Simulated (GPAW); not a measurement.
## Mg2Si (Fm-3m): dielectric function

What do local fields and a kernel do to the response of Mg2Si (Fm-3m)?

Calculated with GPAW 26.7.0; PBE and many-body steps on it, plane waves.

## Step 1: Starting point

Symmetry: Fm-3m, No. 225, cubic system. Conventional cell: a = 6.350 Å, b = 6.350 Å, c = 6.350 Å, α = 90.00°, β = 90.00°, γ = 90.00°. Nearest to Mg lie 4 Si at 2.75 Å. Si has 8 Mg at 2.75 Å nearest. Farther neighbours are not listed.

As a file:

```xyz
3
Lattice="0.0000 3.1750 3.1750 3.1750 0.0000 3.1750 3.1750 3.1750 0.0000" Properties=species:S:1:pos:R:3 pbc="T T T"
Mg    1.5875    1.5875    1.5875
Mg    4.7625    4.7625    4.7625
Si    0.0000    0.0000    0.0000
```

The cell and positions come from the Crystallography Open Database and are kept as given unless a step says otherwise.

## Step 2: Empty states on the mesh, 8×8×8 mesh, 85 bands

This step: GPAW 26.7.0; DFT, PBE, plane waves, PAW.

The sums over transitions need many empty states on a uniform mesh; this step solves for them.

run.py reads:

```python
import json
import numpy as np
from gpaw.mpi import world
from gpaw import GPAW

calc = GPAW('gs.gpw').fixed_density(kpts={'size': (8, 8, 8), 'gamma': True},
    nbands=99,
    convergence={'bands': 85},
    txt='nscf.txt')
calc.write('full.gpw', mode='all')
res = {}
kpts = calc.get_ibz_k_points()
res['kpts'] = kpts
res['eigenvalues'] = [calc.get_eigenvalues(kpt=k) for k in range(len(kpts))]
res['n_electrons'] = calc.get_number_of_electrons()

if world.rank == 0:
    with open('result.json', 'w') as f:
        json.dump(res, f, default=lambda x: x.tolist())
```

Launch:

```bash
$ mpirun -n 8 gpaw python run.py
```

Numbers of over 12 decimals in the logs are rounded to 6 here.

The program printed:

```text
Diagonalizing LCAO Hamiltonian
Converting LCAO to pw mode
convergence criteria:
- Maximum integral of absolute [eigenst]ate change: 4e-08 eV^2 / valence electron
maximum number of iterations: 100

SCF iterations
|iter     |     time |      energy | eigst |  dens |
|iter:   1|  |             | +4.02 |       |
|iter:   2|  |             | +2.78 |       |
|iter:   3|  |             | +1.63 |       |
[...]
|iter:  11|  |             | -6.16 |       |
|iter:  12|  |             | -6.93 |       |
|iter:  13|  |             | -7.60c|       |
SCF steps: 13
  __  _  _
 | _ |_)|_||  |
 |__||  | ||/\| - 26.7.0

Input parameters:
  mode=PW(ecut=450.000000),
  convergence={'bands': 85},
  gpts=array([24, 24, 24]),
  kpts=MonkhorstPack(size=(8, 8, 8), gamma=True),
  maxiter=100,
  nbands=99,
  occupations=Occupations(name='fermi-dirac', width=0.001, fixmagmom=False),
  parallel={},
  xc=XC(name='PBE')
# Writing to full.gpw (mode='all')
  [... matrices ...]

timing:  # [seconds]
  Total: 0.050  # ━━━━━━━━━━━━━━━━━━━━━━━━━━━━━━━━━━━━━━━━━━━━━━━━━━━━━━━━━━━
```

Wall time 17 s (8 MPI ranks of Arm Neoverse V2, shared host); peak memory 1.4 GiB.

This step gave:

| Quantity | Value |
| --- | --- |
| gap | 0.2040 eV |
| k of the valence top | 0, 0, 0 |
| k of the conduction bottom | 0.5, 0.5, 0 |
| least direct gap | 1.883 eV |
| k points computed | 29 |
| lowest point of the top converged band, above the valence top | 53.8733 eV |

On this mesh the gap is 0.204 eV.

## Step 3: RPA response

The response function is computed on a frequency grid, with local fields up to the given cutoff.

This step: linear response, RPA, on PBE, plane waves, PAW.

run.py reads:

```python
import json
import numpy as np
from gpaw.mpi import world
from gpaw.response.df import DielectricFunction

df = DielectricFunction('full.gpw',
    ecut=50,
    nbands=85,
    eta=0.2,
    frequencies={'type': 'nonlinear', 'domega0': 0.05, 'omega2': 10.0},
    intraband=False,
    txt='df.txt')
res = {'optical': {}, 'eels': []}
for d in 'x':
    y0, y = df.get_dielectric_function(direction=d, xc='RPA', filename=None)
    res['optical'][d] = [y0.real, y0.imag, y.real, y.imag]
res['w'] = df.get_frequencies()
for q_c in [[0.125, 0, 0], [0.25, 0, 0], [0.5, 0, 0], [0.75, 0, 0], [1.25, 0, 0]]:
    res['eels'].append(df.get_eels_spectrum(q_c=q_c, xc='RPA', filename=None))

if world.rank == 0:
    with open('result.json', 'w') as f:
        json.dump(res, f, default=lambda x: x.tolist())
```

Launch:

```bash
$ mpirun -n 8 gpaw python run.py
```

The program printed:

```text
Using integrator: PointIntegrator
NonLinearFrequencyDescriptor(from 0.000 to 135.886 eV, 411 points)
Nonperiodic BCs:  [False False False]
Using integrator: PointIntegrator
NonLinearFrequencyDescriptor(from 0.000 to 135.886 eV, 411 points)
Nonperiodic BCs:  [False False False]

Calculating chi0 body with:
    Ground state adapter containing:
    Number of spins: 1
    Number of kpoints: 512
    Number of irreducible kpoints: 29
    Number of completely occupied states: 12
    Number of partially occupied states: 12
    Occupied states memory: 2.53125 M / cpu

    Linear response parametrization:
    q_c: [0.0, 0.0, 0.0]
    Number of frequency points: 411
    Planewave cutoff: 50.0
    Number of bands: 85
    Number of planewaves: 59
    Broadening (eta): 0.2
    comm.size: 8
    kncomm.size: 8
    blockcomm.size: 1

    Memory estimate of potentially large arrays:
        chi0_wGG: 21.830612 M / cpu
Integrating chi0 body.

Symmetries of q_c:
    Direct symmetries (Uq -> q): 48
    Indirect symmetries (TUq -> q): 0
In total 48 allowed symmetries.

  [... matrices ...]
29 groups of equivalent kpoints. 94.3359375% reduction.

Integral kind: spectral function

Calculating chi0 optical extensions with:
    Ground state adapter containing:
    Number of spins: 1
    Number of kpoints: 512
    Number of irreducible kpoints: 29
    Number of completely occupied states: 12
    Number of partially occupied states: 12
    Occupied states memory: 2.53125 M / cpu

    Linear response parametrization:
    Number of frequency points: 411
    Planewave cutoff: 50.0
    Number of bands: 85
    Number of planewaves: 59
    Broadening (eta): 0.2
Integrating chi0 head and wings.

Symmetries of q_c:
    Direct symmetries (Uq -> q): 48
    Indirect symmetries (TUq -> q): 0
In total 48 allowed symmetries.

  [... matrices ...]
29 groups of equivalent kpoints. 94.3359375% reduction.

Integral kind: spectral function wings

Calculating chi0 body with:
    Ground state adapter containing:
    Number of spins: 1
    Number of kpoints: 512
    Number of irreducible kpoints: 29
    Number of completely occupied states: 12
    Number of partially occupied states: 12
    Occupied states memory: 2.53125 M / cpu

    Linear response parametrization:
    q_c: [0.125, 0.0, 0.0]
    Number of frequency points: 411
    Planewave cutoff: 50.0
    Number of bands: 85
    Number of planewaves: 58
    Broadening (eta): 0.2
    comm.size: 8
    kncomm.size: 8
    blockcomm.size: 1

    Memory estimate of potentially large arrays:
        chi0_wGG: 21.096863 M / cpu
Integrating chi0 body.

Symmetries of q_c:
    Direct symmetries (Uq -> q): 6
    Indirect symmetries (TUq -> q): 0
In total 6 allowed symmetries.

  [... matrices ...]
120 groups of equivalent kpoints. 76.5625% reduction.

Integral kind: spectral function

[... 4 further calls ...]
```

Wall time 20 s (8 MPI ranks); peak memory 2.2 GiB.

This step gave:

| Item | Value |
| --- | --- |
| ε at zero frequency | 15.79 |
| the same without local fields | 18.24 |

The static value is 15.79.

The ε₂ has structure finer than the step of the table below, so its rows give means over 1 eV, whole bins alone (the curve runs from 0 to 39.8 eV). Peaks (eV: height): xx, no local fields 2.6: 47.4; xx, local fields 2.6: 39.9.

RPA, broadening 0.2 eV. Table of ε₂ by photon energy; means over each step:

| photon energy (eV) | xx, no local fields | xx, local fields |
| --- | --- | --- |
| 1 | 1.82 | 1.48 |
| 2 | 22.7 | 18.0 |
| 3 | 26.2 | 22.3 |
| 4 | 13.2 | 12.0 |
| 5 | 4.90 | 5.60 |
| 6 | 2.06 | 2.42 |
| 7 | 1.47 | 1.88 |
| 8 | 0.710 | 1.11 |
| 9 | 0.392 | 0.554 |
| 10 | 0.316 | 0.437 |
| 11 | 0.214 | 0.323 |
| 12 | 0.149 | 0.205 |
| 13 | 0.135 | 0.174 |
| 14 | 0.106 | 0.184 |
| 15 | 0.0808 | 0.133 |
| 16 | 0.0660 | 0.115 |
| 17 | 0.0551 | 0.101 |
| 18 | 0.0455 | 0.0929 |
| 19 | 0.0425 | 0.108 |
| 20 | 0.0294 | 0.0956 |
| 21 | 0.0269 | 0.0855 |
| 22 | 0.0229 | 0.0611 |
| 23 | 0.0178 | 0.0501 |
| 24 | 0.0148 | 0.0359 |
| 25 | 0.0152 | 0.0293 |
| 26 | 0.0133 | 0.0229 |
| 27 | 0.0117 | 0.0184 |
| 28 | 0.0152 | 0.0151 |
| 29 | 0.0157 | 0.0169 |
| 30 | 0.0100 | 0.0124 |
| 31 | 0.00990 | 0.0123 |
| 32 | 0.00860 | 0.0107 |
| 33 | 0.00829 | 0.0103 |
| 34 | 0.00724 | 0.00903 |
| 35 | 0.00684 | 0.00855 |
| 36 | 0.00739 | 0.00947 |
| 37 | 0.00686 | 0.00896 |
| 38 | 0.00594 | 0.00764 |
| 39 | 0.00570 | 0.00708 |

Optical limit, local fields. Table of loss function, xx by energy loss; read off at these points:

energy loss (eV), loss function, xx and a bar from the least value:
```
      0.0       0.00 
      1.0       0.00 
      2.0       0.02 
      3.0       0.04 
      4.0       0.07 
      5.0       0.08 
      6.0       0.13 #
      7.0       0.24 #
      8.0       0.18 #
      9.0       0.33 ##
     10.0       0.61 ###
     11.0       1.02 #####
     12.0       3.35 ################
     12.8       6.10 ##############################
     13.0       5.46 ###########################
     14.0       3.00 ###############
     15.0       1.40 #######
     16.0       0.75 ####
     17.0       0.46 ##
     18.0       0.32 ##
     19.0       0.31 ##
     20.0       0.28 #
     21.0       0.23 #
     22.0       0.14 #
     23.0       0.11 #
     24.0       0.07 
     25.0       0.06 
     26.0       0.04 
     27.0       0.03 
     28.0       0.02 
     29.0       0.03 
     30.0       0.02 
     31.0       0.02 
     32.0       0.01 
     33.0       0.01 
     34.0       0.01 
     35.0       0.01 
     36.0       0.01 
     37.0       0.01 
     38.0       0.01 
     39.0       0.01
```

The -Im 1/eps(q) has structure finer than the step of the table below, so its rows give means over 2.5 eV, whole bins alone (the curve runs from 0 to 39.8 eV). Peaks (eV: height): q = 0.214 1/A 12.60: 4.57; q = 0.428 1/A 13.60: 4.10; q = 0.857 1/A 15.40: 2.67; q = 1.285 1/A 17.80: 1.55; q = 2.142 1/A 20.00: 0.359, 28.00: 0.461.

RPA, local fields; q along the first reciprocal vector. -Im 1/eps(q) against energy loss; means over each step:

| energy loss (eV) | q = 0.214 1/A | q = 0.428 1/A | q = 0.857 1/A | q = 1.285 1/A | q = 2.142 1/A |
| --- | --- | --- | --- | --- | --- |
| 2.5 | 0.0196 | 0.0188 | 0.0145 | 0.0172 | 0.0296 |
| 5.0 | 0.0990 | 0.0736 | 0.0755 | 0.109 | 0.0887 |
| 7.5 | 0.212 | 0.210 | 0.183 | 0.172 | 0.121 |
| 10.0 | 0.653 | 0.595 | 0.407 | 0.272 | 0.146 |
| 12.5 | 3.47 | 2.70 | 0.968 | 0.464 | 0.172 |
| 15.0 | 1.63 | 2.13 | 2.14 | 0.756 | 0.228 |
| 17.5 | 0.459 | 0.591 | 1.54 | 1.25 | 0.270 |
| 20.0 | 0.253 | 0.248 | 0.411 | 1.22 | 0.335 |
| 22.5 | 0.116 | 0.109 | 0.150 | 0.530 | 0.320 |
| 25.0 | 0.0560 | 0.0577 | 0.0788 | 0.208 | 0.370 |
| 27.5 | 0.0313 | 0.0381 | 0.0521 | 0.116 | 0.435 |
| 30.0 | 0.0226 | 0.0261 | 0.0360 | 0.0657 | 0.354 |
| 32.5 | 0.0169 | 0.0188 | 0.0252 | 0.0379 | 0.232 |
| 35.0 | 0.0138 | 0.0151 | 0.0189 | 0.0252 | 0.182 |
| 37.5 | 0.0120 | 0.0126 | 0.0183 | 0.0221 | 0.154 |

## Step 4: ALDA response

This step: linear response, ALDA, on PBE, plane waves, PAW.

Changes to run.py since step 3:

```diff
@@ -14,7 +14,7 @@
 for d in 'x':
-    y0, y = df.get_dielectric_function(direction=d, xc='RPA', filename=None)
+    y0, y = df.get_dielectric_function(direction=d, xc='ALDA', filename=None)
     res['optical'][d] = [y0.real, y0.imag, y.real, y.imag]
 res['w'] = df.get_frequencies()
-for q_c in [[0.125, 0, 0], [0.25, 0, 0], [0.5, 0, 0], [0.75, 0, 0], [1.25, 0, 0]]:
-    res['eels'].append(df.get_eels_spectrum(q_c=q_c, xc='RPA', filename=None))
+for q_c in [[0.5, 0, 0]]:
+    res['eels'].append(df.get_eels_spectrum(q_c=q_c, xc='ALDA', filename=None))
```

Launch:

```bash
$ mpirun -n 8 gpaw python run.py
```

The program printed:

```text
Using integrator: PointIntegrator
NonLinearFrequencyDescriptor(from 0.000 to 135.886 eV, 411 points)
Nonperiodic BCs:  [False False False]
Using integrator: PointIntegrator
NonLinearFrequencyDescriptor(from 0.000 to 135.886 eV, 411 points)
Nonperiodic BCs:  [False False False]

Calculating chi0 body with:
    Ground state adapter containing:
    Number of spins: 1
    Number of kpoints: 512
    Number of irreducible kpoints: 29
    Number of completely occupied states: 12
    Number of partially occupied states: 12
    Occupied states memory: 2.53125 M / cpu

    Linear response parametrization:
    q_c: [0.0, 0.0, 0.0]
    Number of frequency points: 411
    Planewave cutoff: 50.0
    Number of bands: 85
    Number of planewaves: 59
    Broadening (eta): 0.2
    comm.size: 8
    kncomm.size: 8
    blockcomm.size: 1

    Memory estimate of potentially large arrays:
        chi0_wGG: 21.830612 M / cpu
Integrating chi0 body.

Symmetries of q_c:
    Direct symmetries (Uq -> q): 48
    Indirect symmetries (TUq -> q): 0
In total 48 allowed symmetries.

  [... matrices ...]
29 groups of equivalent kpoints. 94.3359375% reduction.

Integral kind: spectral function

Calculating chi0 optical extensions with:
    Ground state adapter containing:
    Number of spins: 1
    Number of kpoints: 512
    Number of irreducible kpoints: 29
    Number of completely occupied states: 12
    Number of partially occupied states: 12
    Occupied states memory: 2.53125 M / cpu

    Linear response parametrization:
    Number of frequency points: 411
    Planewave cutoff: 50.0
    Number of bands: 85
    Number of planewaves: 59
    Broadening (eta): 0.2
Integrating chi0 head and wings.

Symmetries of q_c:
    Direct symmetries (Uq -> q): 48
    Indirect symmetries (TUq -> q): 0
[...]
In total: 0.999991 of the surface norm square could be covered on average

    RSHE of atom 2
      (l,m)   max weight  avg weight  included
[...]
[... further lines of this kind ...]
      In total: 1.000000 of the surface norm square is covered on average
      In total: 1.000000 of the surface norm square could be covered on average

  [... matrices ...]

Calculating chi0 body with:
    Ground state adapter containing:
    Number of spins: 1
    Number of kpoints: 512
    Number of irreducible kpoints: 29
    Number of completely occupied states: 12
    Number of partially occupied states: 12
    Occupied states memory: 2.53125 M / cpu

    Linear response parametrization:
    q_c: [0.5, 0.0, 0.0]
    Number of frequency points: 411
    Planewave cutoff: 50.0
    Number of bands: 85
    Number of planewaves: 52
    Broadening (eta): 0.2
    comm.size: 8
    kncomm.size: 8
    blockcomm.size: 1

    Memory estimate of potentially large arrays:
        chi0_wGG: 16.957763671875 M / cpu
Integrating chi0 body.

Symmetries of q_c:
    Direct symmetries (Uq -> q): 12
    Indirect symmetries (TUq -> q): 0
In total 12 allowed symmetries.

  [... matrices ...]
65 groups of equivalent kpoints. 87.3046875% reduction.

Integral kind: spectral function

Calculating ALDA kernel
Calculating f(G)
    Calculating PAW corrections

    RSHE of atom 0
      (l,m)   max weight  avg weight  included
[...]
(4,-2)  0.00000000  0.00000000  yes
      (4,-1)  0.00000000  0.00000000  yes
      In total: 0.999991 of the surface norm square is covered on average
      In total: 0.999991 of the surface norm square could be covered on average

    RSHE of atom 1
      (l,m)   max weight  avg weight  included
[... further lines of this kind ...]
      In total: 0.999991 of the surface norm square is covered on average
      In total: 0.999991 of the surface norm square could be covered on average

    RSHE of atom 2
      (l,m)   max weight  avg weight  included
      In total: 1.000000 of the surface norm square is covered on average
      In total: 1.000000 of the surface norm square could be covered on average
```

The job ended after 7.8 s (8 MPI ranks; peak memory 2.2 GiB).

This step gave:

```
ε at zero frequency           : 16.71
the same without local fields : 18.24
```

The static value is 16.71.

## Step 5: RPA response, local-field cutoff (8×8×8 mesh, 85 bands, screening to 5 eV, broadening 0.2 eV)

This step: linear response, RPA, on PBE, plane waves, PAW.

Changes to run.py since step 4:

```diff
@@ -6,3 +6,3 @@
 df = DielectricFunction('full.gpw',
-    ecut=50,
+    ecut=5,
     nbands=85,
@@ -14,3 +14,3 @@
 for d in 'x':
-    y0, y = df.get_dielectric_function(direction=d, xc='ALDA', filename=None)
+    y0, y = df.get_dielectric_function(direction=d, xc='RPA', filename=None)
     res['optical'][d] = [y0.real, y0.imag, y.real, y.imag]
@@ -18,3 +18,3 @@
 for q_c in [[0.5, 0, 0]]:
-    res['eels'].append(df.get_eels_spectrum(q_c=q_c, xc='ALDA', filename=None))
+    res['eels'].append(df.get_eels_spectrum(q_c=q_c, xc='RPA', filename=None))
```

Launch:

```bash
$ mpirun -n 8 gpaw python run.py
```

The program printed:

```text
Using integrator: PointIntegrator
NonLinearFrequencyDescriptor(from 0.000 to 135.886 eV, 411 points)
Nonperiodic BCs:  [False False False]
Using integrator: PointIntegrator
NonLinearFrequencyDescriptor(from 0.000 to 135.886 eV, 411 points)
Nonperiodic BCs:  [False False False]

Calculating chi0 body with:
    Ground state adapter containing:
    Number of spins: 1
    Number of kpoints: 512
    Number of irreducible kpoints: 29
    Number of completely occupied states: 12
    Number of partially occupied states: 12
    Occupied states memory: 2.53125 M / cpu

    Linear response parametrization:
    q_c: [0.0, 0.0, 0.0]
    Number of frequency points: 411
    Planewave cutoff: 5.0
    Number of bands: 85
    Number of planewaves: 1
    Broadening (eta): 0.2
    comm.size: 8
    kncomm.size: 8
    blockcomm.size: 1

    Memory estimate of potentially large arrays:
        chi0_wGG: 0.00627136 M / cpu
Integrating chi0 body.

Symmetries of q_c:
    Direct symmetries (Uq -> q): 48
    Indirect symmetries (TUq -> q): 0
In total 48 allowed symmetries.

  [... matrices ...]
29 groups of equivalent kpoints. 94.3359375% reduction.

Integral kind: spectral function

Calculating chi0 optical extensions with:
    Ground state adapter containing:
    Number of spins: 1
    Number of kpoints: 512
    Number of irreducible kpoints: 29
    Number of completely occupied states: 12
    Number of partially occupied states: 12
    Occupied states memory: 2.53125 M / cpu

    Linear response parametrization:
    Number of frequency points: 411
    Planewave cutoff: 5.0
    Number of bands: 85
    Number of planewaves: 1
    Broadening (eta): 0.2
Integrating chi0 head and wings.

Symmetries of q_c:
    Direct symmetries (Uq -> q): 48
    Indirect symmetries (TUq -> q): 0
In total 48 allowed symmetries.

  [... matrices ...]
29 groups of equivalent kpoints. 94.3359375% reduction.

Integral kind: spectral function wings

Calculating chi0 body with:
    Ground state adapter containing:
    Number of spins: 1
    Number of kpoints: 512
    Number of irreducible kpoints: 29
    Number of completely occupied states: 12
    Number of partially occupied states: 12
    Occupied states memory: 2.53125 M / cpu

    Linear response parametrization:
    q_c: [0.5, 0.0, 0.0]
    Number of frequency points: 411
    Planewave cutoff: 5.0
    Number of bands: 85
    Number of planewaves: 2
    Broadening (eta): 0.2
    comm.size: 8
    kncomm.size: 8
    blockcomm.size: 1

    Memory estimate of potentially large arrays:
        chi0_wGG: 0.025085 M / cpu
Integrating chi0 body.

Symmetries of q_c:
    Direct symmetries (Uq -> q): 12
    Indirect symmetries (TUq -> q): 0
In total 12 allowed symmetries.

  [... matrices ...]
65 groups of equivalent kpoints. 87.3046875% reduction.

Integral kind: spectral function
```

The job ended after 6.4 s (8 MPI ranks; peak memory 1.9 GiB; 50 s of CPU time).

Numbers from this step:

* ε at zero frequency: 18.24
* the same without local fields: 18.24

The static value is 18.24.

(Part 1 of 2 ends here.)

[Paths, hosts, dates, memory and timing lines, banners, echoed tables and standing remarks are left out of the program output.]

[Logs are printed without paths, hosts, clocks, repeated set-up lines and the standing remarks that a program may print on its own settings, such as how far it seeks lower states.]

[Runs of the session that timed out or met a known fault of the program may be left out.]

[Hosts, paths, dates, database ids (printed as entryN), source tags and the programs' standing remarks are cut or masked in the printed files.]
